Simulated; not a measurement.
# La_Mg in MgO (Fm-3m), charge −1, part 2 of 2

Wanted: the geometry of La_Mg at charge −1 in MgO (Fm-3m), and the states that it brings. We take a cell of 54 host atoms with 1 Mg taken out and 1 La put in.

Plane-wave PAW DFT, r2SCAN; relaxation and single points of a defect supercell at fixed charge in a uniform background.

So far: Set-up; Geometry, r2SCAN.

**3. Single point on the relaxed structure**

Level of this step: plane-wave PAW DFT, r2SCAN; single point of a charged defect supercell on the structure relaxed with r2SCAN; PAW set soft_1.

Defect states can disperse in a cell of this size, so the energy is taken again at a 2×2×2 shifted mesh, on the relaxed structure. This run also reports how far each state near the gap is spread, and the spin density at the nuclei.

The sampling is now a 2×2×2 shifted mesh.

The input, qm1_M2.point/input.yaml:

```yaml
crystal:
  checkpoint: "../qm1_M2.relax.run"
  host: checkpoint
total_charge: -1
basis:
  ecutwfc: 500
  xc_grid: 2
hamiltonian:
  xc: r2scan
  pseudopotentials: { kind: paw, paw: { folder: soft_1 } }
kpoints:
  mp_grid: { grid: [2, 2, 2], shift: [0.5, 0.5, 0.5] }
magnetization:
  spin_polarized: true
  initial_magnetization: 2
  spin_locking: { lock_magnetization: hard }
scf:
  occupations: { method: fermi_dirac, width: 0.01 }
  max_iter: 80
output:
  forces: true
  eigenvalues: true
  charged_corrections:
    epsilon: 3.24
    static_epsilon: 10.37
    defect_position: [0.666667, 0.666667, 0.333333]
  eigenstates: { localisation: true }
  populations: true
  efg: {}
checkpoint:
  read: "../qm1_M2.relax.run"
  write: "../qm1_M2.point.run"
  compress: false
  write_wavefunctions: false
  write_every: 100000
```

Command:

```console
$ dft run input.yaml --threads 4 --pin off --max-ram 7536MiB --backend cpu --events-out ev --progress --plain --runs-dir out
```

Numbers of over 12 decimals in the logs are rounded to 6 here.

Log:

```text
[...]
crystal.checkpoint: the structure is that of <dir>, a `relax` run, at its step 12: its result, under r2scan at a charge of -1 e; 54 atoms read, 0 with a starting moment; crystal.structure_sha256 for this input is
La: projections on atomic orbitals take those of the free atom [Kr 4d10] 4f0 5s2 5p6 5d1 6s2, of charge +0.00 (hamiltonian.pseudopotentials.projection_atoms); the dataset's partial waves leave at most 1.9e-5 of an orbital's norm unspanned inside its sphere
La: output.efg is read without spin–orbit coupling, which moves field gradients at and beside such atoms by some per cent and up to a factor of two; PAW files take it under magnetization.noncollinear and magnetization.spin_orbit
[...]
Crystal: 54 atoms, lattice volume = 502.776 Å³
Basis set: ecut = 500 eV, 12675 PW (Γ), exchange–correlation on 144×144×144 points (8 copies of the dense FFT grid, shifted against one another)
Bands: 272, of which v1, the nominal top of the filled ones, is band 217 counted from 1 (216 counted from 0)
Symmetry: 1 space group operations
[...]
k-points: 4 of 8 (time reversal used)
[...]
Stability of the state it starts from, as read at its close in the collinear treatment: not read, because the mixer in use, unlike msr1, does not test its closes by its own steps (another_mixer); its run was given moments
Starting moments: Σ|m| = 2 μB on 54 of 54 sites; this step starts from the density that it was given
[...]
SCF iter  12: F=-71772.404396 eV  HF=-71772.404396 eV  |F-HF|=1.00e-8  |Δ(HF+E_count)|=   8.22e-9  Δρ=1.45e-6 (↑1.45e-6 ↓1.45e-6)  dr2=2.23e-8  dr2_τ=4.79e-10  dr2_m=5.88e-10  M=2.000 μB ∫|m|=2.074 μB  ethr=2.24e-11  ⟨swp⟩=3.6  Hψ=5565  notcnv=0
SCF 1 converged in 12 iterations: F = -71772.404396 eV  dr2 = 2.23e-8
[...]
this state was not tested for a lower state beside it, because the mixer in use, unlike msr1, does not test its closes by its own steps (another_mixer; see scf.mixing.algorithm and scf.lower_state_search)
SCF converged after 12 iterations
Magnetization: 2.0000 μB (218.0000 up, 216.0000 down)
Absolute magnetization: 2.0724 μB (∫|ρ↑−ρ↓|, with the PAW one-centre terms)
[...]
Per-site moments (μB) at R_I (Å): [(0.000532551, 0.786299), (0.00266506, 0.856779), (0.00187627, 0.856344), [... 51 left out ...]
Free energy (F): -71772.404396 eV
[...]
Internal energy: -71772.404395 eV  (E = F + TS)
E sigma→0 (E₀):  -71772.404396 eV
Entropy (-TS):   -0.000000 eV (-0.000 meV/atom)
Fermi energy:    14.510060 (↑ 14.691541, ↓ 11.547943) eV
[...]
--- Forces (eV/Å), atoms counted from 1 ---
  atom   1  Mg    -0.01023848    -0.00089520    -0.15759878
  atom   2  O     -0.00923300     0.00858594     0.00913745
  [... 18 atoms left out ...]
  atom  21  Mg    -0.13444270     0.20715052     0.03989600
  [... 6 atoms left out ...]
  atom  28  O      0.10704705    -0.02635785    -0.59712636
  [... 3 atoms left out ...]
  atom  32  O     -0.01913588    -0.26546526    -0.02072996
  [... 1 atom left out ...]
  atom  34  O      0.70789319     0.01457450    -0.21653701
  [... 2 atoms left out ...]
  atom  37  Mg     0.04256502     0.21078035    -0.13509776
  [... 1 atom left out ...]
  atom  39  Mg    -0.27198613    -0.00957625    -0.27128103
  [... 4 atoms left out ...]
  atom  44  O     -0.59340252    -0.02511258     0.10520576
  [... 1 atom left out ...]
  atom  46  O      0.00087178     0.28994803    -0.00099703
  [... 3 atoms left out ...]
  atom  50  O     -0.21551559     0.01440251     0.70929866
  atom  51  La    -0.05816867     0.01775895    -0.05699921
  [... 3 atoms left out ...]
  max |Σ_I F_I| component: 7.62e-3 eV/Å
--- PAW observables at the nuclei: V_zz in 10²¹ V/m², potentials from the cell's mean, atoms counted from 1 ---
  [... 40 lines on atoms farther from the defect left out ...]
  atom  21  Mg V_zz =    +0.421048   η = 0.8640   by run symmetry: allowed
            electrostatic potential = -1106.292685 V   contact ρ = 7811.780369 e/Å³   contact ρ_s (e/Å³): all electrons +0.321833, valence +0.318138
  [... 12 lines on atoms farther from the defect left out ...]
  atom  28  O  V_zz =    -3.784448   η = 0.1189   by run symmetry: allowed
[...]
atom  32  O  V_zz =    -3.669013   η = 0.7522   by run symmetry: allowed
[...]
atom  34  O  V_zz =    -3.643151   η = 0.2801   by run symmetry: allowed
[...]
atom  37  Mg V_zz =    +0.420354   η = 0.8661   by run symmetry: allowed
[...]
atom  39  Mg V_zz =    +0.364518   η = 0.2197   by run symmetry: allowed
[...]
atom  44  O  V_zz =    -3.780626   η = 0.1171   by run symmetry: allowed
[...]
atom  46  O  V_zz =    -3.646950   η = 0.7582   by run symmetry: allowed
[...]
atom  50  O  V_zz =    -3.649439   η = 0.2831   by run symmetry: allowed
[...]
atom  51  La V_zz =    +2.681563   η = 0.0178   by run symmetry: allowed
[...]
--- Charged-cell corrections in eV (Makov–Payne, q = -1.000 e, ε = 3.240 of the electrons, 10.370 with the ions) ---
[...]
E_corr1          = +0.807157  (monopole, q²α_M/2εL)
  F Makov-Payne    = n/a  (the rows are of the electrons' constant alone; dft place-levels tells what screens the charge)
[...]
--- Band table (eV; the first three rows and the last of 8) ---
[...]
[... further k-points left out ...]
--- Löwdin populations: 54 sites ---
  site symbol       q [e]    m [muB]
     0     Mg      8.4353     0.0022
     1      O      7.4311     0.0035
  [... 18 atoms left out ...]
    20     Mg      8.4290     0.0123
  [... 6 atoms left out ...]
    27      O      7.2272     0.0335
  [... 3 atoms left out ...]
    31      O      7.2281     0.0362
  [... 1 atom left out ...]
    33      O      7.2175     0.0535
  [... 2 atoms left out ...]
    36     Mg      8.4289     0.0122
  [... 1 atom left out ...]
    38     Mg      8.4443     0.0306
  [... 4 atoms left out ...]
    43      O      7.2273     0.0336
  [... 1 atom left out ...]
    45      O      7.2279     0.0363
  [... 3 atoms left out ...]
    49      O      7.2172     0.0534
    50     La     11.6681     1.3105
  [... 3 atoms left out ...]
  spilling = 0.008533 (of n_electrons = 434.000000)
```

Wall time 3.2 min (4 threads of Arm Neoverse V1, shared host); peak memory 4 GiB; 12 min of CPU time.

In the SCF lines HF is the Harris–Foulkes energy and dr2 the Hartree energy of the density residual, in eV; the loop may stop once dr2 is under the threshold and the program's other checks hold. Hψ counts applications of the Hamiltonian.

Under r2SCAN at a 2×2×2 shifted mesh the largest force component on this structure is 0.71 eV/Å, so it isn't at rest in these settings.

States next to the filling edge at the first k-point, on the run's own zero (eigenstates.tsv). The participation number counts the atoms that a state is spread over, of 54; bands count from 0.

```tsv
spin	band	energy (eV)	occupation	participation	largest share on	share
down	210	7.970	1.00	15.7	O18	0.11
down	211	8.111	1.00	12.7	O46	0.14
down	212	8.115	1.00	24.3	O50	0.07
down	213	8.190	1.00	22.1	O34	0.10
down	214	8.392	1.00	11.2	O32	0.18
down	215	8.565	1.00	8.4	O50	0.19
down	216	14.462	0.00	52.9	O6	0.02
down	217	15.575	0.00	5.5	La51	0.40
down	218	15.910	0.00	6.4	La51	0.36
down	219	16.013	0.00	6.5	La51	0.37
down	220	16.292	0.00	12.6	La51	0.26
up	212	8.080	1.00	25.3	O32	0.07
up	213	8.135	1.00	23.8	O50	0.08
up	214	8.333	1.00	11.0	O32	0.18
up	215	8.515	1.00	8.7	O50	0.19
up	216	14.146	1.00	29.8	La51	0.11
up	217	14.342	1.00	6.2	La51	0.37
up	218	14.818	0.00	11.7	La51	0.26
up	219	15.320	0.00	5.3	La51	0.41
up	220	15.850	0.00	3.0	La51	0.57
up	221	16.200	0.00	13.2	La51	0.25
up	222	16.457	0.00	14.0	La51	0.24
```

Under r2SCAN at the first k-point of a 2×2×2 shifted mesh, the highest filled state is spin up, spread over 6 of 54 atoms, and the lowest empty one, 0.12 eV above it, is spin down, spread over 53 of 54 atoms.

Valence electrons by atom (Löwdin), nearest atoms first, with the excess over far atoms of the same element, which can also hold differences between inequivalent host sites (the log counts sites from 0):

```tsv
atom	distance from the centre (Å)	electrons	excess
La51	0.04	11.668	-
O28	2.32	7.227	-0.205
O44	2.32	7.227	-0.205
O32	2.35	7.228	-0.204
O50	2.35	7.217	-0.215
O34	2.35	7.217	-0.214
O46	2.35	7.228	-0.204
Mg39	2.98	8.444	0.004
```

The largest moments in the atoms' spheres: La51 0.23, O34 0.06, O50 0.06, O46 0.04, O32 0.04, O44 0.03 μB.

Isotropic hyperfine couplings from the contact spin densities (Fermi contact term with core polarisation, no dipolar part), the largest:

```tsv
atom	isotope	distance from the centre (Å)	contact spin density (e/Å³)	A (MHz)
La51	139La	0.04	1.19	55.9
O52	17O	3.70	1.09	-49.0
O20	17O	3.69	1.08	-48.5
O34	17O	2.35	0.597	-26.8
O50	17O	2.35	0.596	-26.8
Mg39	25Mg	2.98	1.15	-23.3
O32	17O	2.35	0.453	-20.3
O46	17O	2.35	0.451	-20.3
O26	17O	3.65	0.434	-19.5
O40	17O	3.65	0.407	-18.3
```

From the caveats of place-levels on the r2SCAN run of this state at a 2×2×2 shifted mesh, each cut to its opening words:

- charge −1 (2 μB): how wide its charge is, is not read beside other atoms or cores, and a band state would take no correction
- charge −1 (2 μB): a band-filling correction moves a carrier to the host's band edge, which changes its energy by -0.934 eV
- charge −1 (2 μB): its alignment with the host at atomic sites is doubtful: the cell is too small to show whether the defect's potential has decayed: take a larger one
- charge −1 (2 μB): the host's ions (past the first shell or, of a walk that freed a part, those that it held) aren't shown at rest: they stand up to 0.076 Å off their sites, 1.19 [...]
- charge −1 (2 μB): its moments are held at its close (magnetization.spin_locking), by a field of 0.048 eV a Bohr magneton, and its energy and levels are of the state that this [...]
- charge −1 (2 μB): flagged: stability check not made

**4. Summary of results**

```json
{
 "charge": "−1",
 "total moment": "2.00 μB, locked in the input",
 "energy gained in the first finished relaxation of this state as set up": "5.37 eV, from the randomly displaced start",
 "largest displacement from the ideal sites": "0.28 Å",
 "neighbours of La51": "O 2.32, O 2.32, O 2.35, O 2.35, O 2.35, O 2.35 Å",
 "move of La51 off its site": "0.04 Å",
 "highest filled state at the first k-point": "spin up, spread over 6 of 54 atoms",
 "lowest empty state at the first k-point": "0.12 eV above it, spin down, spread over 53 of 54 atoms"
}
```

What this shows: At charge −1 the cell relaxes by 5.37 eV from its start (a figure that depends in part on that start) in its first finished relaxation; after the last one (r2SCAN) atoms stand up to 0.28 Å from the ideal sites; at the first k-point the highest filled state is spread over 6 of 54 atoms and the lowest empty one lies 0.12 eV above it. place-levels (r2SCAN) holds charge −1 at 2 μB (lowest) and 0 μB (0.77 eV over the lowest), and puts (0/−1) at 6.18 eV (with band filling) above the valence top, with a gap of 5.68 eV. The energy fell by 5.367 eV from the randomly displaced start; against the sites as typed, O34 ends farthest off, by 0.28 Å, once the mean shift is taken out. Against a neutral run at the same places, place-levels reads the difference in charge as wide (1.62 Å where it is widest against the cell, wide from 1.26 Å); the carrier so read can be that of either run. Under r2SCAN at a 2×2×2 shifted mesh, the place-levels run that reads this state adds a band-filling term of -0.93 eV, which it does where it finds carriers beyond a band edge of the host. What this leaves open: the images are only 8.9 Å apart; r2SCAN makes the gap too small and tends to spread out bound carriers; spin–orbit coupling, which can matter with heavy atoms, is left out; force components of up to 0.71 eV/Å remain in a run at the final settings.

[Logs are printed without paths, hosts, clocks, repeated set-up lines and the standing remarks that a program may print on its own settings, such as how far it seeks lower states.]

[Hosts, paths, dates, database ids (printed as entryN), source tags and the programs' standing remarks are cut or masked in the printed files.]

[A defect's name tells the site on which it was built; relaxed atoms can leave that site.]

[For some hosts the program warned that the k-mesh of the response run may be too coarse for force constants and the static dielectric constant; such warnings are not shown here.]
